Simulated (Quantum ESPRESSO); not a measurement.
# BaF2 (Frankdicksonite): functionals and potentials for phonons, part 4 of 5

Aim: how far do the phonons of BaF2 (Frankdicksonite) hang on the functional and the potentials?

Quantum ESPRESSO 7.5; DFT LDA, scalar-relativistic, plane waves, PseudoDojo norm-conserving pseudopotentials.

So far, mean static dielectric tensor (ions relaxed, fixed cell): step 6 (zone-centre analysis) 7.43; step 11 (PBE PseudoDojo norm-conserving, cell volume +10.2 %) 8.75.

## (13) Check by a frozen phonon, PBE, PseudoDojo NC

Level of this step: DFT PBE, scalar-relativistic, plane waves, PseudoDojo norm-conserving pseudopotentials (Quantum ESPRESSO).

The atoms are moved along one mode, by 0.015 Å at most in any Cartesian component, and the restoring forces give its frequency without the response code: a check of the response kernel of this functional.

File frozen.in:

```
&control
   calculation = 'scf'
   prefix = 'x'
   outdir = './tmp'
   pseudo_dir = './pseudo'
   tprnfor = .true.
/
&system
   ibrav = 0
   nat = 3
   ntyp = 2
   ecutwfc = 84.0
   occupations = 'fixed'
   nbnd = 14
/
&electrons
   conv_thr = 1.0d-11
   mixing_beta = 0.7
   electron_maxstep = 100
/
ATOMIC_SPECIES
 Ba    137.3270  Ba.upf
 F      18.9984  F.upf
CELL_PARAMETERS angstrom
     0.000000000    3.130014476    3.130014476
     3.130014476    0.000000000    3.130014476
     3.130014476    3.130014476    0.000000000
ATOMIC_POSITIONS crystal
 Ba    -0.000595077  -0.000730789   0.000508847
 F      0.252151094   0.252641216   0.248160095
 F      0.752151094   0.752641216   0.748160095
K_POINTS automatic
 6 6 6 0 0 0
```

Started as:

```bash
> OMP_NUM_THREADS=1 mpirun -n 4 pw.x -nk 4 -in frozen.in > frozen.out
```

What it wrote:

```text
[banners, grids, parts of the stress and lines that vanish by symmetry left out]
[banner, memory and clock lines left out]
Program PWSCF v.7.5

[...]
kinetic-energy cutoff     =      84.0000  Ry
     charge density cutoff     =     336.0000  Ry
     scf convergence threshold =      1.0E-11
[...]
Exchange-correlation= PBE
                           (   1   4   3   4   0   0   0)
[...]
number of k points=   112
[...]
End of self-consistent calculation
[...]
highest occupied, lowest unoccupied level (ev):     2.9360    9.6319
!    total energy              =    -155.31551234 Ry
[...]
convergence has been achieved in  13 iterations
[...]
atom    1 type  1   force =     0.00037796    0.00014680    0.00225698
     atom    2 type  2   force =    -0.00018362   -0.00005962   -0.00112760
     atom    3 type  2   force =    -0.00019434   -0.00008718   -0.00112938
     Total force =     0.002809     Total SCF correction =     0.000000

     XML data file, charge density, pseudopotentials, collected wavefunctions
```

Wall time 70 s (4 MPI ranks of Intel Xeon at 2.70GHz, shared host); 4.6 min of CPU time.

Read from the output:

- gap on the k-mesh: 6.696 eV
- frequency from the forces: 166.4 cm⁻¹
- frequency from linear response: 166.4 cm⁻¹

The forces give 166.4 cm⁻¹ against 166.4 cm⁻¹ from linear response after the sum rule.

## (14) The LO-TO splitting (0 0 1)

File dynmat.in:

```
&input
   fildyn = 'g.dyn'
   asr = 'simple'
   fileig = 'dynmat.eig'
   q(1) = 0.0
   q(2) = 0.0
   q(3) = 1.0
/
```

Started as:

```bash
> dynmat.x -in dynmat.in > dynmat.out
```

What it wrote:

```text
[banners, grids, parts of the stress and lines that vanish by symmetry left out]
[banner, memory and clock lines left out]
Program DYNMAT v.7.5

     Reading Dynamical Matrix from file g.dyn
     ...Force constants read
     ...epsilon and Z* read

     Polarizability (A^3 units)
     multiply by 0.694194 for Clausius-Mossotti correction
         6.449784    0.000000    0.000000
         0.000000    6.449784    0.000000
         0.000000    0.000000    6.449784

     IR activities are in (D/A)^2/amu units

# mode   [cm-1]    [THz]      IR
    1     -0.00   -0.0000    0.0000
    2      0.00    0.0000    0.0000
[...]
8    232.77    6.9783    0.0000
    9    323.00    9.6834    5.1167

[end of the log left out, with the tail of the file of modes that dynmat.x writes under the same name]
```

Elapsed: 0.77 s, on 1 thread.

Numbers from this step:

```
highest mode moved by the LO-TO term : 323 cm⁻¹
```

Zone-centre frequencies as printed; negative means imaginary. Modes:

| mode | frequency (cm⁻¹) |
| --- | --- |
| 1 | 0 |
| 2 | 0 |
| 3 | 0 |
| 4 | 166.4 |
| 5 | 166.4 |
| 6 | 232.8 |
| 7 | 232.8 |
| 8 | 232.8 |
| 9 | 323 |

The field moves one mode, from 166 to 323 cm⁻¹; the others stay.

## (15) Relaxing the cell and atoms, PBEsol, PseudoDojo NC

The potential files change with the level, under the same file names as before.

This step: DFT PBEsol, scalar-relativistic, plane waves, PseudoDojo norm-conserving pseudopotentials (Quantum ESPRESSO 7.5).

File relax.in:

```
&control
   calculation = 'vc-relax'
   prefix = 'x'
   outdir = './tmp'
   pseudo_dir = './pseudo'
   tprnfor = .true.
   tstress = .true.
   forc_conv_thr = 2.0d-05
   etot_conv_thr = 1.0d-07
   nstep = 40
/
&system
   ibrav = 0
   nat = 3
   ntyp = 2
   ecutwfc = 101
   occupations = 'fixed'
   nbnd = 14
/
&electrons
   conv_thr = 1.0d-11
   mixing_beta = 0.7
   electron_maxstep = 100
/
&ions
/
&cell
   press_conv_thr = 0.2
/
ATOMIC_SPECIES
 Ba    137.3270  Ba.upf
 F      18.9984  F.upf
CELL_PARAMETERS angstrom
     0.000000000    3.029968066    3.029968066
     3.029968066    0.000000000    3.029968066
     3.029968066    3.029968066    0.000000000
ATOMIC_POSITIONS crystal
 Ba     0.000000000   0.000000000   0.000000000
 F      0.250000000   0.250000000   0.250000000
 F      0.750000000   0.750000000   0.750000000
K_POINTS automatic
 6 6 6 0 0 0
```

Started as:

```bash
> OMP_NUM_THREADS=1 mpirun -n 4 pw.x -nk 4 -in relax.in > relax.out
```

What it wrote:

```text
[banners, grids, parts of the stress and lines that vanish by symmetry left out]
[banner, memory and clock lines left out]
Program PWSCF v.7.5

[...]
kinetic-energy cutoff     =     101.0000  Ry
     charge density cutoff     =     404.0000  Ry
     scf convergence threshold =      1.0E-11
[...]
energy convergence thresh.=      1.0E-07
     force convergence thresh. =      2.0E-05
     press convergence thresh. =      2.0E-01
     Exchange-correlation= PBESOL
                           (   1   4  10   8   0   0   0)
[...]
48 Sym. Ops., with inversion, found
[...]
number of k points=    16
[...]
End of self-consistent calculation
[...]
highest occupied, lowest unoccupied level (ev):     3.7328   10.7300
!    total energy              =    -154.93530107 Ry
[...]
convergence has been achieved in  11 iterations
[...]
charge density cutoff     =     404.0000  Ry
     scf convergence threshold =      1.0E-13
[...]
press convergence thresh. =      2.0E-01
     Exchange-correlation= PBESOL
                           (   1   4  10   8   0   0   0)
[...]
48 Sym. Ops., with inversion, found
[...]
number of k points=    16
[...]
End of self-consistent calculation
[...]
highest occupied, lowest unoccupied level (ev):     3.2887   10.0871
!    total energy              =    -154.93709459 Ry
[...]
convergence has been achieved in  14 iterations
[...]
atom    1 type  1   force =    -0.00000000   -0.00000000    0.00000000
     atom    2 type  2   force =    -0.00000000   -0.00000000   -0.00000000
     atom    3 type  2   force =     0.00000000   -0.00000000   -0.00000000
     Total force =     0.000000     Total SCF correction =     0.000000
[...]
total   stress  (Ry/bohr**3)                   (kbar)     P=        0.03
[...]
XML data file, charge density, pseudopotentials, collected wavefunctions
```

The job ended after 74 s (4 MPI ranks; 4.8 min of CPU time).

The steps of the relaxation:

| step | energy less that of the first step (eV) | largest force (eV/Å) | pressure (GPa) | volume (Å³) |
| --- | --- | --- | --- | --- |
| 1 | 0.0000 | 0.0000 | 3.13 | 55.63 |
| 2 | -0.0141 | 0.0000 | 1.96 | 56.53 |
| 3 | -0.0225 | 0.0000 | 0.78 | 57.52 |
| 4 | -0.0243 | 0.0000 | 0.04 | 58.19 |
| 5 | -0.0243 | 0.0000 | 0.00 | 58.23 |
| 6 | -0.0243 | 0.0000 | 0.00 | 58.23 |
| 7 | -0.0244 | 0.0000 | 0.00 | 58.23 |

| conventional cell, symmetrised | before | after | change |
| --- | --- | --- | --- |
| a (Å) | 6.060 | 6.153 | +1.5 % |
| b (Å) | 6.060 | 6.153 | +1.5 % |
| c (Å) | 6.060 | 6.153 | +1.5 % |
| volume (Å³/atom) | 18.54 | 19.41 | +4.7 % |

The relaxed structure:

```xyz
3
Lattice="0.0000 3.0764 3.0764 3.0764 0.0000 3.0764 3.0764 3.0764 0.0000" Properties=species:S:1:pos:R:3 pbc="T T T"
Ba    0.0000    0.0000    0.0000
F     1.5382    1.5382    1.5382
F     4.6146    4.6146    4.6146
```

This step gave:

* volume per atom: 19.41 Å³
* pressure: 0.003000 GPa
* gap on the k-mesh: 6.798 eV

The volume changes by +4.7 % from the cell with which this run began.

## (16) Self-consistent run for the response, PBEsol, PseudoDojo NC

File scf.in:

```
&control
   calculation = 'scf'
   prefix = 'x'
   outdir = './tmp'
   pseudo_dir = './pseudo'
   tprnfor = .true.
   tstress = .true.
/
&system
   ibrav = 0
   nat = 3
   ntyp = 2
   ecutwfc = 84.0
   occupations = 'fixed'
   nbnd = 14
/
&electrons
   conv_thr = 1.0d-12
   mixing_beta = 0.7
   electron_maxstep = 100
/
ATOMIC_SPECIES
 Ba    137.3270  Ba.upf
 F      18.9984  F.upf
CELL_PARAMETERS angstrom
     0.000000000    3.076432961    3.076432961
     3.076432961    0.000000000    3.076432961
     3.076432961    3.076432961    0.000000000
ATOMIC_POSITIONS crystal
 Ba     0.000000000   0.000000000   0.000000000
 F      0.250000000   0.250000000   0.250000000
 F      0.750000000   0.750000000   0.750000000
K_POINTS automatic
 6 6 6 0 0 0
```

Started as:

```bash
> OMP_NUM_THREADS=1 mpirun -n 4 pw.x -nk 4 -in scf.in > scf.out
```

What it wrote:

```text
[banners, grids, parts of the stress and lines that vanish by symmetry left out]
[banner, memory and clock lines left out]
Program PWSCF v.7.5

[...]
kinetic-energy cutoff     =      84.0000  Ry
     charge density cutoff     =     336.0000  Ry
     scf convergence threshold =      1.0E-12
[...]
Exchange-correlation= PBESOL
                           (   1   4  10   8   0   0   0)
[...]
48 Sym. Ops., with inversion, found
[...]
number of k points=    16
[...]
End of self-consistent calculation
[...]
highest occupied, lowest unoccupied level (ev):     3.2887   10.0871
!    total energy              =    -154.93705298 Ry
[...]
convergence has been achieved in  13 iterations
[...]
atom    1 type  1   force =     0.00000000    0.00000000    0.00000000
     atom    2 type  2   force =    -0.00000000    0.00000000   -0.00000000
     atom    3 type  2   force =     0.00000000   -0.00000000    0.00000000
     Total force =     0.000000     Total SCF correction =     0.000000
[...]
total   stress  (Ry/bohr**3)                   (kbar)     P=       -0.00
[...]
XML data file, charge density, pseudopotentials, collected wavefunctions
```

It took 9.4 s on 4 MPI ranks; 36 s of CPU time.

Read from the output:

```yaml
pressure: 0 GPa
```

## (17) Linear response at Γ, PBEsol, PseudoDojo NC

It starts from a fresh copy of the ground state of step 16.

File ph.in:

```
phonons
&inputph
   prefix = 'x'
   outdir = './tmp'
   fildyn = 'g.dyn'
   tr2_ph = 1.0d-18
   epsil = .true.
/
0.000000000000 0.000000000000 0.000000000000
```

Started as:

```bash
> OMP_NUM_THREADS=1 mpirun -n 4 ph.x -nk 4 -in ph.in > ph.out
```

What it wrote:

```text
[banners, grids, parts of the stress and lines that vanish by symmetry left out]
[banner, memory and clock lines left out]
Program PHONON v.7.5

[...]
Exchange-correlation= PBESOL
                           (   1   4  10   8   0   0   0)
[...]
kinetic-energy cut-off    =      84.0000  Ry
     charge density cut-off    =     336.0000  Ry
     convergence threshold     =      1.0E-18
[...]
Exchange-correlation= PBESOL
                           (   1   4  10   8   0   0   0)
[...]
q = (   0.0000000   0.0000000   0.0000000 )
     49 Sym.Ops. (with q -> -q+G )
     G cutoff =  575.3103  (  40821 G-vectors)     FFT grid: ( 48, 48, 48)
     number of k points=    16
[...]
Mode symmetry, O_h (m-3m)  point group:
[...]
Dielectric constant
[...]
End of electric fields calculation
          Dielectric constant in cartesian axis
          (       2.397297510       0.000000000       0.000000000 )
[...]
Effective charges Sum: Mean:       -0.00027
[...]
Effective charges (d Force / dE) in cartesian axis with asr applied:
           atom    1  Ba    Mean Z*:        2.60034
[...]
atom    2  F     Mean Z*:       -1.30017
[...]
atom    3  F     Mean Z*:       -1.30017
[...]
q = (    0.000000000   0.000000000   0.000000000 )
[...]
freq (    1) =      -0.410119 [THz] =     -13.680095 [cm-1]
     freq (    2) =      -0.410119 [THz] =     -13.680095 [cm-1]
     freq (    3) =      -0.410119 [THz] =     -13.680095 [cm-1]
     freq (    4) =       5.419374 [THz] =     180.770857 [cm-1]
     freq (    5) =       5.419374 [THz] =     180.770857 [cm-1]
     freq (    6) =       5.419374 [THz] =     180.770857 [cm-1]
     freq (    7) =       7.281296 [THz] =     242.877884 [cm-1]
     freq (    8) =       7.281296 [THz] =     242.877884 [cm-1]
     freq (    9) =       7.281296 [THz] =     242.877884 [cm-1]
[...]
Mode symmetry, O_h (m-3m)  point group:
     freq (   1-   3) =        -13.7  [cm-1]   --> T_1u G_15  G_4- I
     freq (   4-   6) =        180.8  [cm-1]   --> T_1u G_15  G_4- I
     freq (   7-   9) =        242.9  [cm-1]   --> T_2g G_25' G_5+ R
```

It took 3.5 min on 4 MPI ranks; 14 min of CPU time.

Read from the output:

* miss of the charge sum rule: 2.70e-4 e
* largest acoustic frequency at the zone centre before the sum rule: -13.68 cm⁻¹
* highest optical zone-centre mode (no LO-TO term): 242.9 cm⁻¹
* lowest optical zone-centre mode: 180.8 cm⁻¹
* mean high-frequency dielectric constant: 2.397
* largest Born charge in size (third of the trace): 2.600 e

Born charge (rows field, columns displacement), before the sum rule (e), principal values of the symmetric part by kind of site:

```csv
atom,atoms with these values,low,middle,high,mean
Ba1,1,2.60,2.60,2.60,2.60
F2,2,-1.30,-1.30,-1.30,-1.30
```

In full for Ba1:

```
2.60 0.00 0.00
0.00 2.60 0.00
0.00 0.00 2.60
```

The acoustic modes at Γ come out as far as 13.7 cm⁻¹ from zero, where they should vanish, a sizeable error of basis and grid or of the response kernel of this functional; the Born charges miss their sum rule by 2.7e-4 e, which is good.

## (18) Zone-centre analysis, PBEsol, PseudoDojo NC

File dynmat.in:

```
&input
   fildyn = 'g.dyn'
   asr = 'simple'
   fileig = 'dynmat.eig'
   lperm = .true.
/
```

Started as:

```bash
> dynmat.x -in dynmat.in > dynmat.out
```

What it wrote:

```text
[banners, grids, parts of the stress and lines that vanish by symmetry left out]
[banner, memory and clock lines left out]
Program DYNMAT v.7.5

     Reading Dynamical Matrix from file g.dyn
     ...Force constants read
     ...epsilon and Z* read
     A direction for q was not specified:TO-LO splitting will be absent

     Polarizability (A^3 units)
     multiply by 0.682237 for Clausius-Mossotti correction
         6.475173    0.000000    0.000000
         0.000000    6.475173    0.000000
[...]
IR activities are in (D/A)^2/amu units

# mode   [cm-1]    [THz]      IR
    1     -0.00   -0.0000    0.0000
    2      0.00    0.0000    0.0000
[...]
8    244.57    7.3320    0.0000
    9    244.57    7.3320    0.0000

Electronic dielectric permittivity tensor (relative, adimensional)
[...]
... with zone-center polar mode contributions
[...]
-0.000000    8.158578   -0.000000
        -0.000000   -0.000000    8.158578

[end of the log left out, with the tail of the file of modes that dynmat.x writes under the same name]
```

The job ended after 0.7 s (1 thread).

Read from the output:

```yaml
highest_optical_zone_centre_mode_no_lo_to_term: 244.6 cm⁻¹
lowest_optical_zone_centre_mode: 182.5 cm⁻¹
mean_static_dielectric_constant: 8.159
```

Unit eigenvectors of the mass-weighted matrix after the sum rule; no LO-TO term. The modes at Γ (shares of kinetic energy by element, %):

```csv
mode,frequency (cm⁻¹),symmetry,Ba %,F %
1,0.0,acoustic,78,22
2,0.0,acoustic,78,22
3,0.0,acoustic,78,22
4,182.5,T1u,22,78
5,182.5,T1u,22,78
6,182.5,T1u,22,78
7,244.6,T2g,0,100
8,244.6,T2g,0,100
9,244.6,T2g,0,100
```

With PBEsol and PseudoDojo NC the highest optical mode lies at 245 cm⁻¹, -5.5 % from the first level, in a cell 4.7 % larger.

## (19) A frozen mode, PBEsol, PseudoDojo NC

The atoms are moved along one mode, by 0.015 Å at most in any Cartesian component, and the restoring forces give its frequency without the response code: a check of the response kernel of this functional.

File frozen.in:

```
&control
   calculation = 'scf'
   prefix = 'x'
   outdir = './tmp'
   pseudo_dir = './pseudo'
   tprnfor = .true.
/
&system
   ibrav = 0
   nat = 3
   ntyp = 2
   ecutwfc = 84.0
   occupations = 'fixed'
   nbnd = 14
/
&electrons
   conv_thr = 1.0d-11
   mixing_beta = 0.7
   electron_maxstep = 100
/
ATOMIC_SPECIES
 Ba    137.3270  Ba.upf
 F      18.9984  F.upf
CELL_PARAMETERS angstrom
     0.000000000    3.076432961    3.076432961
     3.076432961    0.000000000    3.076432961
     3.076432961    3.076432961    0.000000000
ATOMIC_POSITIONS crystal
 Ba     0.000000000   0.000000000   0.000000000
 F      0.252249082   0.247750918   0.252626695
 F      0.747750918   0.752249082   0.747373305
K_POINTS automatic
 6 6 6 0 0 0
```

Started as:

```bash
> OMP_NUM_THREADS=1 mpirun -n 4 pw.x -nk 4 -in frozen.in > frozen.out
```

What it wrote:

```text
[banners, grids, parts of the stress and lines that vanish by symmetry left out]
[banner, memory and clock lines left out]
Program PWSCF v.7.5

[...]
kinetic-energy cutoff     =      84.0000  Ry
     charge density cutoff     =     336.0000  Ry
     scf convergence threshold =      1.0E-11
[...]
Exchange-correlation= PBESOL
                           (   1   4  10   8   0   0   0)
[...]
2 Sym. Ops., with inversion, found
[...]
number of k points=   112
[...]
End of self-consistent calculation
[...]
highest occupied, lowest unoccupied level (ev):     3.2906   10.0863
!    total energy              =    -154.93698344 Ry
[...]
convergence has been achieved in  12 iterations
[...]
atom    1 type  1   force =     0.00000000    0.00000000    0.00000000
     atom    2 type  2   force =    -0.00018884   -0.00243918    0.00000637
     atom    3 type  2   force =     0.00018884    0.00243918   -0.00000637
     Total force =     0.003460     Total SCF correction =     0.000000

     XML data file, charge density, pseudopotentials, collected wavefunctions
```

Run time: 53 s. Hardware: 4 MPI ranks; 3.5 min of CPU time.

Numbers from this step:

- gap on the k-mesh: 6.796 eV
- frequency from the forces: 244.6 cm⁻¹
- frequency from linear response: 244.6 cm⁻¹

The forces give 244.6 cm⁻¹ against 244.6 cm⁻¹ from linear response after the sum rule and 242.9 cm⁻¹ before it.

(Continued in part 5 of 5.)

[Host names and launcher messages were left out of these logs when they were recorded.]

[Logs are printed without paths, hosts, clocks, repeated set-up lines and the standing remarks that a program may print on its own settings, such as how far it seeks lower states.]

[Hosts, paths, dates, database ids (printed as entryN), source tags and the programs' standing remarks are cut or masked in the printed files.]
